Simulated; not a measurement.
# Li2Se (Fm-3m): heat capacity C_V against temperature, fitted and tested on a withheld row

System: Li2Se (Fm-3m), 2 Li and 1 Se in the cell. Cell as run: a = 4.136, b = 4.136, c = 4.136 Å, angles 60.0, 60.0, 60.0°, 3 atoms. From the study “Li2Se (Fm-3m): from the cell to its phonons”.

Method: DFT LDA, scalar-relativistic, plane waves, PAW. Settings shared by all rows: cutoff 420 eV, 8×8×8 k-mesh, 4×4×4 q-mesh, fixed occupations. The program's warnings: phonon interpolation lacks quadrupole term. Without the field, the optical modes at Γ span 302 to 364 cm⁻¹. With the macroscopic field of the longitudinal modes the top of the zone-centre spectrum lies at 393 cm⁻¹, against 364 cm⁻¹ without it. These are harmonic frequencies at zero temperature: anharmonic shifts, linewidths and thermal expansion are left out.

Harmonic thermodynamic functions per atom, from the density of states. Interpolated from a 4×4×4 q mesh.

The table, with one value held back:

| temperature (K) | heat capacity C_V (J/mol-atom/K) |
| --- | --- |
| 0 | 0.00 |
| 50 | 4.00 |
| 100 | 10.00 |
| 200 | 18.24 |
| 300 | 21.49 |
| 400 | ? |
| 500 | 23.59 |
| 600 | 23.99 |
| 700 | 24.24 |
| 800 | 24.40 |
| 900 | 24.51 |
| 1000 | 24.59 |

Fit the rows given and predict the heat capacity C_V at temperature = 400 K.

**Law.** At high temperature the harmonic heat capacity approaches 3R as C_V = 3R (1 − Θ²/20T² + b/T⁴), a parabola in 1/T², with Θ the second-moment Debye temperature. Only rows above 0.85 × 3R are used. In symbols, C_V = c0 + c1 w + c2 w², w = 10⁴/T², with heat capacity C_V in J/mol-atom/K.

**Fit.** Least squares on 7 rows gives c0 = 24.9402, c1 = -35.2284 and c2 = 37.5863.

| temperature (K) | w | computed | fit | computed − fit |
| --- | --- | --- | --- | --- |
| 300 | 0.11111 | 21.49 | 21.490 | 0.000 |
| 500 | 0.04 | 23.59 | 23.591 | -0.001 |
| 600 | 0.027778 | 23.99 | 23.991 | -0.001 |
| 700 | 0.020408 | 24.24 | 24.237 | 0.003 |
| 800 | 0.015625 | 24.40 | 24.399 | 0.001 |
| 900 | 0.012346 | 24.51 | 24.511 | -0.001 |
| 1000 | 0.01 | 24.59 | 24.592 | -0.002 |

The intercept, 24.94, stands against 3R = 24.94 J/(mol K). From the linear term, Θ = √(−20 × 10⁴ c1 / c0) = 532 K.

**Prediction.** At temperature = 400 K, w = 0.0625, so the law predicts 22.885 J/mol-atom/K. The computed value is 22.88 J/mol-atom/K, within one unit of its last digit of the prediction. The row lies between fitted rows, so this is an interpolation. The miss is of the size of the rounding of the printed values.

Run time: 78 s on 4 threads of Arm Neoverse V2, shared host (DFPT phonons, LDA, Li2Se, 3 atoms, k-mesh 8×8×8, cutoff 420 eV, q-mesh 4×4×4).

[Hosts, paths, dates, database ids (printed as entryN), source tags and the programs' standing remarks are cut or masked in the printed files.]
